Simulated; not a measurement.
# The valence band of Na2MgMnP2O7F3 as photoemission sees it, part 2 of 5

What would valence photoemission of Na2MgMnP2O7F3 look like, and what sets its shape?

DFT, PBE, plane-wave PAW, default files, scalar-relativistic (the session's first sound run).

So far: The structure; The base run.

### Step 2. The base run (continued)

Simulated valence spectra by photon energy, shown to 13 eV, since a deeper line would dwarf them at some energies; the 100 % can be that line's tail at the edge; this run's widths, added to any smearing of the DOS itself: Gaussian 0.6 eV, Lorentzian 0.1 eV plus 0.03 an eV of depth. The intensity by binding energy, zero at the valence-band maximum; values in % of the maximum within 13 eV:

| binding energy (eV) | 21.2 eV | 40.8 eV | 1486.7 eV | 5414.7 eV | 5950 eV |
| --- | --- | --- | --- | --- | --- |
| -1.0 | 0.974 | 1.06 | 1.60 | 1.31 | 1.27 |
| -0.5 | 2.33 | 2.68 | 4.18 | 2.58 | 2.48 |
| 0.0 | 9.04 | 10.9 | 18.2 | 9.31 | 8.86 |
| 0.5 | 13.7 | 15.1 | 18.3 | 7.76 | 7.26 |
| 1.0 | 51.9 | 53.6 | 47.5 | 18.0 | 16.6 |
| 1.5 | 81.1 | 81.4 | 63.2 | 25.9 | 24.1 |
| 2.0 | 57.5 | 57.1 | 40.8 | 18.0 | 16.8 |
| 2.5 | 78.9 | 77.1 | 45.4 | 22.2 | 20.8 |
| 3.0 | 99.1 | 99.7 | 64.0 | 34.2 | 32.4 |
| 3.5 | 82.0 | 88.4 | 69.7 | 40.5 | 38.6 |
| 4.0 | 66.7 | 79.6 | 74.6 | 43.0 | 41.0 |
| 4.5 | 55.9 | 68.0 | 71.6 | 44.8 | 42.9 |
| 5.0 | 43.3 | 51.6 | 63.9 | 47.2 | 45.6 |
| 5.5 | 54.5 | 62.0 | 87.0 | 73.8 | 71.9 |
| 6.0 | 58.7 | 65.4 | 96.4 | 87.4 | 85.4 |
| 6.5 | 36.9 | 41.7 | 66.6 | 64.7 | 63.4 |
| 7.0 | 17.3 | 19.4 | 36.4 | 39.5 | 39.0 |
| 7.5 | 16.3 | 17.8 | 42.8 | 53.3 | 53.0 |
| 8.0 | 14.7 | 15.9 | 55.3 | 78.5 | 78.3 |
| 8.5 | 12.4 | 13.5 | 60.0 | 90.4 | 90.4 |
| 9.0 | 5.35 | 6.35 | 27.0 | 39.1 | 39.1 |
| 9.5 | 8.34 | 11.2 | 47.4 | 67.4 | 67.2 |
| 10.0 | 6.50 | 8.83 | 37.7 | 53.5 | 53.4 |
| 10.5 | 1.79 | 2.39 | 10.9 | 15.0 | 14.9 |
| 11.0 | 0.838 | 1.11 | 5.93 | 7.89 | 7.83 |
| 11.5 | - | 0.769 | 4.94 | 6.44 | 6.39 |
| 12.0 | - | 0.613 | 4.76 | 6.17 | 6.10 |
| 12.5 | - | 0.527 | 4.94 | 6.38 | 6.31 |

Maxima picked by a test of local sharpness, so broad peaks and shoulders can be missing; peaks within 0.45 eV of a curve's cut are left out. Valence peaks, by row, the first 40 of 41 rows:

| photon energy (eV) | binding energy (eV) | height (% of the maximum within 13 eV) | main shell | its share (%) |
| --- | --- | --- | --- | --- |
| 21.2 | 9.699 | 9.33 | F 2p | 55.97 |
| 21.2 | 7.599 | 16.77 | O 2p | 75.59 |
| 21.2 | 5.799 | 61.9 | O 2p | 68.62 |
| 21.2 | 2.899 | 100 | O 2p | 87.34 |
| 21.2 | 1.399 | 83.61 | O 2p | 92.12 |
| 40.8 | 21.85 | 13.06 | Na 2p | 75.28 |
| 40.8 | 20.7 | 9.892 | O 2s | 51.19 |
| 40.8 | 18.25 | 14.29 | O 2s | 85.94 |
| 40.8 | 9.699 | 12.68 | F 2p | 62.91 |
| 40.8 | 7.599 | 18.28 | O 2p | 63.57 |
| 40.8 | 5.799 | 69.01 | O 2p | 56.38 |
| 40.8 | 2.949 | 100 | O 2p | 79.3 |
| 40.8 | 1.399 | 84.05 | O 2p | 83.93 |
| 1487 | 25.4 | 160.2 | F 2s | 92.21 |
| 1487 | 22.5 | 382.5 | F 2s | 72.81 |
| 1487 | 20.7 | 268 | O 2s | 60.59 |
| 1487 | 18.25 | 416.1 | O 2s | 94.67 |
| 1487 | 9.699 | 53.78 | O 2s | 41.54 |
| 1487 | 8.299 | 66.76 | O 2s | 56.82 |
| 1487 | 5.799 | 100 | O 2s | 38.96 |
| 1487 | 4.149 | 75.08 | F 2p | 43.56 |
| 1487 | 1.349 | 66.12 | Mn 3d | 44.71 |
| 1487 | 0.09943 | 19.5 | Mn 3d | 63.16 |
| 5415 | 25.4 | 235.7 | F 2s | 92.72 |
| 5415 | 22.6 | 482 | F 2s | 88.97 |
| 5415 | 20.65 | 377.3 | O 2s | 59.69 |
| 5415 | 18.25 | 559.8 | O 2s | 96.09 |
| 5415 | 9.699 | 76.45 | O 2s | 39.91 |
| 5415 | 8.349 | 100 | O 2s | 51.73 |
| 5415 | 5.849 | 89.15 | O 2s | 60.15 |
| 5415 | 1.399 | 26.65 | O 2s | 27.77 |
| 5415 | 0.09943 | 9.855 | O 2s | 36.55 |
| 5950 | 25.4 | 234.2 | F 2s | 92.68 |
| 5950 | 22.6 | 476.5 | F 2s | 89.37 |
| 5950 | 20.65 | 375.2 | O 2s | 59.33 |
| 5950 | 18.25 | 553 | O 2s | 96.11 |
| 5950 | 9.699 | 76.26 | O 2s | 39.53 |
| 5950 | 8.349 | 100 | O 2s | 51.12 |
| 5950 | 5.849 | 87.04 | O 2s | 60.87 |
| 5950 | 1.399 | 24.72 | O 2s | 29.58 |

The intensity has structure finer than the step of the table below, so its rows give means over 1 eV, whole bins alone (the curve runs from -26.9 to 1.43 eV). Peaks (eV: height): Mn L-alpha -4.4: 40.7, -1.3: 100.0; P K-beta -18.3: 99.9, -6.0: 83.9; P K-beta, E along x -18.3: 82.0, -6.0: 87.6; P K-beta, E along y -18.4: 138, -6.0: 92.3; P K-beta, E along z -18.2: 80.7, -7.6: 58.2, -5.9: 73.6.

Shapes are the site's partial DOS without matrix elements, which overweights lines from ligand s bands. Table of intensity by emission energy less the core level's binding energy, zero at the valence-band maximum; means over each step; 7 of 15 lines; values in % of the unpolarised maximum:

| emission energy less the core level's binding energy (eV) | Mn L-alpha | P K-beta | P K-beta, E along x | P K-beta, E along y | P K-beta, E along z | P L2,3 | Mg L2,3 |
| --- | --- | --- | --- | --- | --- | --- | --- |
| -26 | 0.102 | 4.92 | 4.70 | 2.95 | 7.10 | 5.07 | 7.99 |
| -25 | 0.163 | 6.05 | 5.78 | 3.68 | 8.68 | 6.83 | 10.7 |
| -24 | 0.395 | 3.11 | 3.01 | 2.56 | 3.75 | 2.37 | 2.20 |
| -23 | 1.40 | 3.31 | 3.18 | 3.32 | 3.43 | 3.22 | 1.78 |
| -22 | 1.11 | 5.20 | 5.05 | 5.22 | 5.32 | 9.98 | 3.45 |
| -21 | 0.783 | 10.3 | 9.94 | 8.64 | 12.3 | 63.2 | 14.7 |
| -20 | 0.675 | 24.0 | 29.6 | 22.8 | 19.6 | 43.2 | 12.1 |
| -19 | 0.970 | 67.8 | 70.5 | 84.4 | 48.6 | 7.40 | 14.9 |
| -18 | 1.17 | 81.8 | 69.9 | 107 | 68.4 | 3.56 | 25.4 |
| -17 | 0.383 | 23.8 | 21.9 | 28.5 | 21.0 | 1.35 | 4.08 |
| -16 | 0.225 | 7.83 | 7.27 | 9.46 | 6.77 | 0.815 | 1.17 |
| -15 | 0.211 | 4.08 | 3.84 | 4.83 | 3.58 | 0.593 | 0.658 |
| -14 | 0.232 | 2.74 | 2.62 | 3.11 | 2.50 | 0.499 | 0.500 |
| -13 | 0.278 | 2.24 | 2.19 | 2.38 | 2.17 | 0.500 | 0.483 |
| -12 | 0.359 | 2.28 | 2.28 | 2.19 | 2.37 | 0.658 | 0.619 |
| -11 | 0.534 | 3.40 | 3.59 | 2.81 | 3.82 | 1.60 | 1.41 |
| -10 | 1.25 | 10.0 | 11.4 | 7.09 | 11.6 | 18.5 | 16.6 |
| -9 | 2.54 | 10.1 | 9.56 | 6.52 | 14.3 | 18.7 | 15.8 |
| -8 | 5.42 | 20.4 | 11.8 | 8.74 | 40.5 | 28.0 | 28.0 |
| -7 | 6.93 | 41.9 | 50.4 | 33.1 | 42.2 | 6.88 | 21.9 |
| -6 | 26.2 | 77.2 | 83.5 | 82.8 | 65.3 | 3.73 | 74.2 |
| -5 | 36.4 | 44.8 | 42.3 | 43.9 | 48.2 | 1.96 | 19.3 |
| -4 | 37.0 | 31.8 | 33.7 | 21.6 | 40.1 | 1.56 | 22.4 |
| -3 | 25.9 | 27.8 | 31.8 | 19.6 | 32.1 | 1.18 | 20.6 |
| -2 | 53.3 | 15.7 | 15.9 | 11.8 | 19.4 | 0.507 | 5.40 |
| -1 | 78.1 | 6.72 | 7.15 | 5.38 | 7.64 | 0.590 | 4.63 |
| 0 | 33.5 | 2.48 | 2.35 | 2.47 | 2.62 | 0.217 | 0.567 |

Window up to 12.5 eV. Shell moments, by row:

| element | shell | occupied states an atom | centre of occupied part (eV) | rms width of occupied part (eV) | centre up to the window's top (eV) | rms width up to the window's top (eV) |
| --- | --- | --- | --- | --- | --- | --- |
| Mn | 4s | 0.3796 | -11.89 | 7.907 | 4.332 | 9.54 |
| Mn | 4p* | 0.2691 | -4.668 | 3.961 | 9.412 | 3.678 |
| Mn | 3d | 5.159 | -3.157 | 3.329 | -0.4487 | 3.763 |
| P | 3s | 0.7946 | -16.52 | 6.262 | -2.049 | 12.99 |
| P | 3p | 2.062 | -11.72 | 6.905 | 0.7593 | 11.02 |
| Mg | 3s | 0.3449 | -10.62 | 7.117 | 3.931 | 7.724 |
| Mg | 3p* | 0.233 | -3.913 | 2.272 | 9.536 | 3.304 |
| Na | 3s | 0.2322 | -10.64 | 8.293 | 5.379 | 6.851 |
| Na | 2p | 5.975 | -21.88 | 0.2025 | -21.88 | 0.2025 |
| Na | 3p* | 0.2544 | -4.621 | 3.799 | 9.452 | 3.589 |
| F | 2s | 1.906 | -22.94 | 3.045 | -21.7 | 6.622 |
| F | 2p | 5.642 | -4.931 | 2.028 | -4.401 | 3.084 |
| O | 2s | 1.734 | -17.08 | 4.658 | -14.45 | 8.818 |
| O | 2p | 5.154 | -3.842 | 2.84 | -2.554 | 4.647 |

Table of broadened DOS, unweighted empty DOS by E, zero at the valence-band maximum; read off at these points:

E (eV), broadened DOS, unweighted empty DOS (states/eV/cell) and a bar:
```
     0.00       0.00 
     0.50       0.02 
     1.00       0.90 ###
     1.50       1.26 #####
     2.00       3.52 #############
     2.23       4.31 ###############
     2.50       2.92 ##########
     3.00       2.62 #########
     3.50       0.77 ###
     4.00       0.42 ##
     4.50       0.83 ###
     5.00       1.24 ####
     5.50       1.66 ######
     6.00       2.38 #########
     6.50       3.13 ###########
     7.00       4.22 ###############
     7.50       5.20 ###################
     8.00       5.76 #####################
     8.50       6.90 #########################
     9.00       8.14 #############################
     9.23       8.38 ##############################
     9.50       8.05 #############################
    10.00       8.01 #############################
    10.50       6.97 #########################
    11.00       5.33 ###################
    11.50       5.40 ###################
```

Recipe: projected DOS times atomic cross section and asymmetry factor (linear light, 0° from the polarisation), occupied states only, Fermi edge at 20 K, a Lorentzian width of 0.1 eV growing by 0.03 eV per eV of binding energy, and a resolution of 0.6 eV. Curves are cut 10 eV under the photon energy, above any shell that the free atom's threshold puts out of reach, or at the lower edge of the window: 11.2 eV at 21.2 eV, 26.9 eV at 40.8 eV, 26.9 eV at 1486.7 eV, 26.9 eV at 5414.7 eV and 26.9 eV at 5950 eV. A star in tables and legends marks shells that hold the states left over by the projection (1.0 % of the filled ones), a stand-in for orbitals that the files don't project on. Matrix elements of the solid and inelastic losses aren't modelled, nor non-dipole terms, which matter above 3 keV.

How the area divides among the shells (%):

| shell | 21.2 eV | 40.8 eV | 1486.7 eV | 5414.7 eV | 5950 eV |
| --- | --- | --- | --- | --- | --- |
| Mn 3d | 2.2 | 4.7 | 3.3 | 0.6 | 0.6 |
| P 3s | 0.1 | 0.4 | 4.3 | 7.9 | 8.2 |
| P 3p | 1.0 | 0.4 | 1.6 | 0.7 | 0.6 |
| Na 2p | 0.0 | 2.9 | 11.3 | 3.4 | 3.1 |
| F 2s | 0.0 | 1.8 | 28.9 | 36.0 | 36.2 |
| F 2p | 20.6 | 25.8 | 4.2 | 1.1 | 1.0 |
| O 2s | 0.0 | 6.3 | 41.4 | 47.5 | 47.6 |
| O 2p | 76.0 | 57.6 | 4.2 | 1.0 | 0.9 |

Cross sections used, in Mb an electron:

| shell | 21.2 eV | 40.8 eV | 1486.7 eV | 5414.7 eV | 5950 eV |
| --- | --- | --- | --- | --- | --- |
| Mn 3d | 1.2 | 1.7 | 2.8e-4 | 1.6e-6 | 1.1e-6 |
| P 3s | 0.075 | 0.21 | 7.5e-4 | 3.1e-5 | 2.4e-5 |
| P 3p | 0.40 | 0.15 | 1.6e-4 | 2.0e-6 | 1.5e-6 |
| Na 2p | - | 0.74 | 4.4e-4 | 4.1e-6 | 2.9e-6 |
| F 2s | - | 0.25 | 0.0014 | 4.0e-5 | 3.0e-5 |
| F 2p | 2.0 | 1.6 | 1.3e-4 | 1.0e-6 | 6.9e-7 |
| O 2s | - | 0.40 | 9.4e-4 | 2.4e-5 | 1.8e-5 |
| O 2p | 2.7 | 1.6 | 6.3e-5 | 4.6e-7 | 3.1e-7 |

At this level the gap is 1.18 eV on the path.

Measured cost: 14 min on 4 threads of Arm Neoverse N1, shared host (SCF, bands and DOS, PBE, spin-polarised, Na2MgMnP2O7F3, 16 atoms, k-mesh 6×4×4, cutoff 420 eV, dense mesh 8×8×6).

(Part 2 of 5 ends here.)

[Logs are printed without paths, hosts, clocks, repeated set-up lines and the standing remarks that a program may print on its own settings, such as how far it seeks lower states.]

[Hosts, paths, dates, database ids (printed as entryN), source tags and the programs' standing remarks are cut or masked in the printed files.]

[Maps of the electrostatic potential energy from the program leave out the sawtooth potential of an applied field or a dipole correction, so their vacuum need not be flat; work functions include it.]

[Peak lists hold at most the 14 tallest peaks of each spectrum; further lines can be left out.]
